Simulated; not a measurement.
# Preparing YF3 (Pnma) as a host crystal, part 2 of 2

Aim: the runs on the perfect crystal YF3 (Pnma) that a defect calculation needs first.

Plane-wave PAW DFT, PBEsol; relaxation of the defect-free supercell from its symmetric sites; PAW set soft_1 (the session's first sound run).

So far: The starting structure; Defect free supercell relaxed from its symmetric sites.

### 3. Defect free supercell relaxed from displaced atoms

This step: plane-wave PAW DFT, PBEsol; relaxation of the defect-free supercell from random displacements, a test of the host's stability; PAW set soft_1.

The input, pristine.rattled/input.yaml:

```yaml
crystal:
  lattice:
    - [0.0, 6.8393299837, 4.3692566674]
    - [6.3308189389, 0.0, 4.3692566674]
    - [6.3308189389, 6.8393299837, 0.0]
  atoms:
    - { symbol: "Y", position: [0.0288840991, 0.9097978182, 0.7211159009] }
    - { symbol: "Y", position: [0.5288840991, 0.4097978182, 0.2211159009] }
    - { symbol: "Y", position: [0.4097978182, 0.0288840991, 0.8402021818] }
    - { symbol: "Y", position: [0.9097978182, 0.5288840991, 0.3402021818] }
    - { symbol: "Y", position: [0.0902021818, 0.4711159009, 0.6597978182] }
    - { symbol: "Y", position: [0.5902021818, 0.9711159009, 0.1597978182] }
    - { symbol: "Y", position: [0.4711159009, 0.5902021818, 0.7788840991] }
    - { symbol: "Y", position: [0.9711159009, 0.0902021818, 0.2788840991] }
    - { symbol: F, position: [0.3248879149, 0.0530845145, 0.1119711757] }
    - { symbol: F, position: [0.8248879149, 0.5530845145, 0.6119711757] }
    - { symbol: F, position: [0.0530845145, 0.8248879149, 0.5100563949] }
    - { symbol: F, position: [0.5530845145, 0.3248879149, 0.0100563949] }
    - { symbol: F, position: [0.2600563949, 0.8619711757, 0.8030845145] }
    - { symbol: F, position: [0.7600563949, 0.3619711757, 0.3030845145] }
    - { symbol: F, position: [0.3619711757, 0.2600563949, 0.5748879149] }
    - { symbol: F, position: [0.8619711757, 0.7600563949, 0.0748879149] }
    - { symbol: F, position: [0.1581731827, 0.4312762915, 0.0918268173] }
    - { symbol: F, position: [0.6581731827, 0.9312762915, 0.5918268173] }
    - { symbol: F, position: [0.4312762915, 0.6581731827, 0.3187237085] }
    - { symbol: F, position: [0.9312762915, 0.1581731827, 0.8187237085] }
    - { symbol: F, position: [0.0687237085, 0.8418268173, 0.1812762915] }
    - { symbol: F, position: [0.5687237085, 0.3418268173, 0.6812762915] }
    - { symbol: F, position: [0.3418268173, 0.0687237085, 0.4081731827] }
    - { symbol: F, position: [0.8418268173, 0.5687237085, 0.9081731827] }
    - { symbol: F, position: [0.1380288243, 0.2399436051, 0.9251120851] }
    - { symbol: F, position: [0.6380288243, 0.7399436051, 0.4251120851] }
    - { symbol: F, position: [0.2399436051, 0.6380288243, 0.6969154855] }
    - { symbol: F, position: [0.7399436051, 0.1380288243, 0.1969154855] }
    - { symbol: F, position: [0.4469154855, 0.6751120851, 0.9899436051] }
    - { symbol: F, position: [0.9469154855, 0.1751120851, 0.4899436051] }
    - { symbol: F, position: [0.1751120851, 0.4469154855, 0.3880288243] }
    - { symbol: F, position: [0.6751120851, 0.9469154855, 0.8880288243] }
basis:
  ecutwfc: 420
  xc_grid: 2
hamiltonian:
  xc: pbesol
  pseudopotentials: { kind: paw, paw: { folder: soft_1 }, xc_functional: pbe }
kpoints:
  mp_grid: { grid: [1, 1, 1], shift: [0.25, 0.25, 0.25] }
scf:
  occupations: { method: fermi_dirac, width: 0.01 }
  max_iter: 80
output:
  forces: true
relax:
  f_tol: 0.01
  max_steps: 120
  random_displacement: { amplitude: 0.08, seed: 9475 }
checkpoint:
  write: "../pristine.rattled.run"
  compress: false
  write_wavefunctions: false
  write_every: 100000
```

Started as:

```console
$ dft run input.yaml --threads 4 --pin off --max-ram 15073MiB --backend cpu --events-out ev --progress --plain --runs-dir out
```

Numbers of over 12 decimals in the logs are rounded to 6 here.

The program printed:

```text
[...]
Crystal: 32 atoms, lattice volume = 378.365 Å³
Basis set: ecut = 420 eV, 7413 PW (Γ), exchange–correlation on 120×108×128 points (8 copies of the dense FFT grid, shifted against one another)
Bands: 160, of which v1, the nominal top of the filled ones, is band 128 counted from 1 (127 counted from 0)
Symmetry: 1 space group operations
k-points: 1
[...]
SCF iter   1: F=—  HF=-49647.645546 eV  |F-HF|=—  |Δ(HF+E_count)|=         —  Δρ=1.06e-1  dr2=3.87e1  ethr=3.10e-3  ⟨swp⟩=6.0  Hψ=541  notcnv=0  defer=11
[...]
SCF iter   9: F=-49636.381268 eV  HF=-49636.381266 eV  |F-HF|=1.84e-6  |Δ(HF+E_count)|=   5.71e-6  Δρ=2.38e-5  dr2=2.10e-6  ethr=9.77e-10  ⟨swp⟩=3.0  Hψ=578  notcnv=0
SCF 1 converged in 9 iterations: F = -49636.381268 eV  dr2 = 2.10e-6
[...]
relax step   1: F+E_penalty+E_count = -49636.38126771 eV  Δ(F+E_penalty+E_count) = +0.000e0 eV  max|allowed force component| = 1.478e0 eV/Å  Δτ_max = 0.0000 Å  (9 SCF iters, dr2 threshold 2.50e-6 eV, accepted)
[...]
relax step   2: F+E_penalty+E_count = -49637.08450731 eV  Δ(F+E_penalty+E_count) = -7.032e-1 eV  max|allowed force component| = 7.870e-1 eV/Å  Δτ_max = 0.1260 Å  (6 SCF iters, dr2 threshold 1.00e-4 eV, accepted)
relax step   3: F+E_penalty+E_count = -49637.31272134 eV  Δ(F+E_penalty+E_count) = -2.282e-1 eV  max|allowed force component| = 2.650e-2 eV/Å  Δτ_max = 0.0805 Å  (5 SCF iters, dr2 threshold 3.87e-5 eV, accepted)
relax step   4: F+E_penalty+E_count = -49637.31272629 eV  Δ(F+E_penalty+E_count) = -4.954e-6 eV  max|allowed force component| = 2.539e-2 eV/Å  Δτ_max = 0.0000 Å  (4 SCF iters, accepted)
relax step   5: F+E_penalty+E_count = -49637.31294515 eV  Δ(F+E_penalty+E_count) = -2.189e-4 eV  max|allowed force component| = 1.424e-2 eV/Å  Δτ_max = 0.0074 Å  (6 SCF iters, accepted)
SCF iter   1: F=—  HF=-49637.313154 eV  |F-HF|=—  |Δ(HF+E_count)|=         —  Δρ=4.14e-4  dr2=2.51e-4  ethr=1.42e-6  ⟨swp⟩=2.0  Hψ=304  notcnv=0  defer=23
[...]
SCF iter   5: F=-49637.313220 eV  HF=-49637.313220 eV  |F-HF|=1.32e-8  |Δ(HF+E_count)|=   1.48e-7  Δρ=3.42e-6  dr2=2.61e-8  ethr=3.91e-11  ⟨swp⟩=2.0  Hψ=535  notcnv=0
SCF 6 converged in 5 iterations: F = -49637.313220 eV  dr2 = 2.61e-8
relax step   6: F+E_penalty+E_count = -49637.31322048 eV  Δ(F+E_penalty+E_count) = -2.753e-4 eV  max|allowed force component| = 6.472e-3 eV/Å  Δτ_max = 0.0045 Å  (5 SCF iters, accepted)
SCF converged after 5 iterations
Free energy (F): -49637.313220 eV
[...]
Internal energy: -49637.313220 eV  (E = F + TS)
E sigma→0 (E₀):  -49637.313220 eV
Fermi energy:    9.553319 eV
[...]
--- Forces (eV/Å), atoms counted from 1 ---
  atom   1  Y      0.00506047     0.00647211    -0.00016413
  atom   2  Y      0.00436313     0.00414291    -0.00085907
  atom   3  Y      0.00391884     0.00375874     0.00226019
  atom   4  Y      0.00526766     0.00450014     0.00345555
  atom   5  Y     -0.00505820    -0.00379643    -0.00352700
  atom   6  Y     -0.00340024    -0.00450254    -0.00274042
  atom   7  Y     -0.00341264    -0.00511106     0.00241316
  atom   8  Y     -0.00486556    -0.00605659     0.00011228
  atom   9  F     -0.00168931     0.00324951    -0.00023801
  atom  10  F     -0.00217589     0.00352574    -0.00123154
  atom  11  F     -0.00202471     0.00358000     0.00297361
  atom  12  F     -0.00220901     0.00208154     0.00193903
  atom  13  F      0.00036019    -0.00358701     0.00103496
  atom  14  F      0.00090810    -0.00285207     0.00155495
  atom  15  F      0.00093742    -0.00365561    -0.00300127
  atom  16  F      0.00068797    -0.00344959    -0.00190751
  atom  17  F      0.00375584    -0.00000110    -0.00135264
  atom  18  F      0.00428029    -0.00047835    -0.00233538
  atom  19  F      0.00372140     0.00050930     0.00060350
  atom  20  F      0.00225244    -0.00117651     0.00035944
  atom  21  F     -0.00291535     0.00035258    -0.00100431
  atom  22  F     -0.00429937     0.00055647    -0.00289733
  atom  23  F     -0.00300608    -0.00011786     0.00251900
  atom  24  F     -0.00455511     0.00016265     0.00382626
  atom  25  F     -0.00093653     0.00306797     0.00174695
  atom  26  F     -0.00049504     0.00594652     0.00121497
  atom  27  F     -0.00087725     0.00492513    -0.00074748
  atom  28  F     -0.00028360     0.00477821    -0.00018391
  atom  29  F      0.00132587    -0.00359046    -0.00147783
  atom  30  F      0.00151984    -0.00397889    -0.00165351
  atom  31  F      0.00301279    -0.00462249    -0.00006295
  atom  32  F      0.00084287    -0.00463183    -0.00065487
  max |Σ_I F_I| component: 2.53e-5 eV/Å
--- Relaxed structure (6 steps of the walk, 6 accepted, 0 SCFs on fresh bases) ---
  F+E_penalty+E_count = -49637.31322048 eV   max|allowed force component| = 6.472e-3 eV/Å
  atoms:
    - { symbol: Y, position: [0.028114, 0.911268, 0.719964] }
    - { symbol: Y, position: [0.528119, 0.411233, 0.219989] }
    - { symbol: Y, position: [0.408990, 0.030532, 0.839178] }
    - { symbol: Y, position: [0.908965, 0.530518, 0.339183] }
    - { symbol: Y, position: [0.089181, 0.472401, 0.658700] }
    - { symbol: Y, position: [0.589208, 0.972378, 0.158695] }
    - { symbol: Y, position: [0.470025, 0.591645, 0.777925] }
    - { symbol: Y, position: [0.970053, 0.091652, 0.277913] }
    - { symbol: F, position: [0.323898, 0.054509, 0.110881] }
    - { symbol: F, position: [0.823904, 0.554567, 0.610839] }
    - { symbol: F, position: [0.052497, 0.826355, 0.508899] }
    - { symbol: F, position: [0.552561, 0.326362, 0.008868] }
    - { symbol: F, position: [0.259105, 0.863361, 0.802144] }
    - { symbol: F, position: [0.759092, 0.363330, 0.302159] }
    - { symbol: F, position: [0.360722, 0.261648, 0.573746] }
    - { symbol: F, position: [0.860693, 0.761593, 0.073743] }
    - { symbol: F, position: [0.157011, 0.432726, 0.090965] }
    - { symbol: F, position: [0.657036, 0.932741, 0.590952] }
    - { symbol: F, position: [0.430447, 0.659841, 0.317492] }
    - { symbol: F, position: [0.930495, 0.159817, 0.817568] }
    - { symbol: F, position: [0.067701, 0.843093, 0.180341] }
    - { symbol: F, position: [0.567735, 0.343157, 0.680309] }
    - { symbol: F, position: [0.341131, 0.070107, 0.406951] }
    - { symbol: F, position: [0.841081, 0.570124, 0.906983] }
    - { symbol: F, position: [0.137508, 0.241313, 0.924131] }
    - { symbol: F, position: [0.637443, 0.741308, 0.424107] }
    - { symbol: F, position: [0.239019, 0.639576, 0.695741] }
    - { symbol: F, position: [0.739054, 0.139539, 0.195746] }
    - { symbol: F, position: [0.445584, 0.676547, 0.989047] }
    - { symbol: F, position: [0.945592, 0.176542, 0.489044] }
    - { symbol: F, position: [0.174276, 0.448318, 0.387040] }
    - { symbol: F, position: [0.674295, 0.948450, 0.886990] }
```

Wall time 13 s (4 threads of Arm Neoverse V1, shared host); peak memory 0.67 GiB.

Relaxation path:

```tsv
step	energy less that of the first step (eV)	largest force component (eV/Å)
1	0.0000	1.4778
2	-0.7032	0.7870
3	-0.9315	0.0265
4	-0.9315	0.0254
5	-0.9317	0.0142
6	-0.9320	0.0065
```

The relaxation ends 29 meV an atom lower than the displaced start, with a largest force component of 0.0065 eV/Å.

### 4. Outcome

```
supercell relaxed in its symmetry less the displaced and relaxed one : 0.000 eV
```

The energy fell by 0.932 eV from the randomly displaced start; the atoms end within 0.005 Å of the sites as typed, once the mean shift is taken out. The displaced cell ends within 0.01 eV of the symmetric one relaxed in its symmetry, so no lower structure shows in this supercell. All at zero temperature.

[Logs are printed without paths, hosts, clocks, repeated set-up lines and the standing remarks that a program may print on its own settings, such as how far it seeks lower states.]

[Hosts, paths, dates, database ids (printed as entryN), source tags and the programs' standing remarks are cut or masked in the printed files.]

[Runs of the host that timed out are not shown.]

[For some hosts the program warned that the k-mesh of the response run may be too coarse for force constants and the static dielectric constant; such warnings are not always shown.]
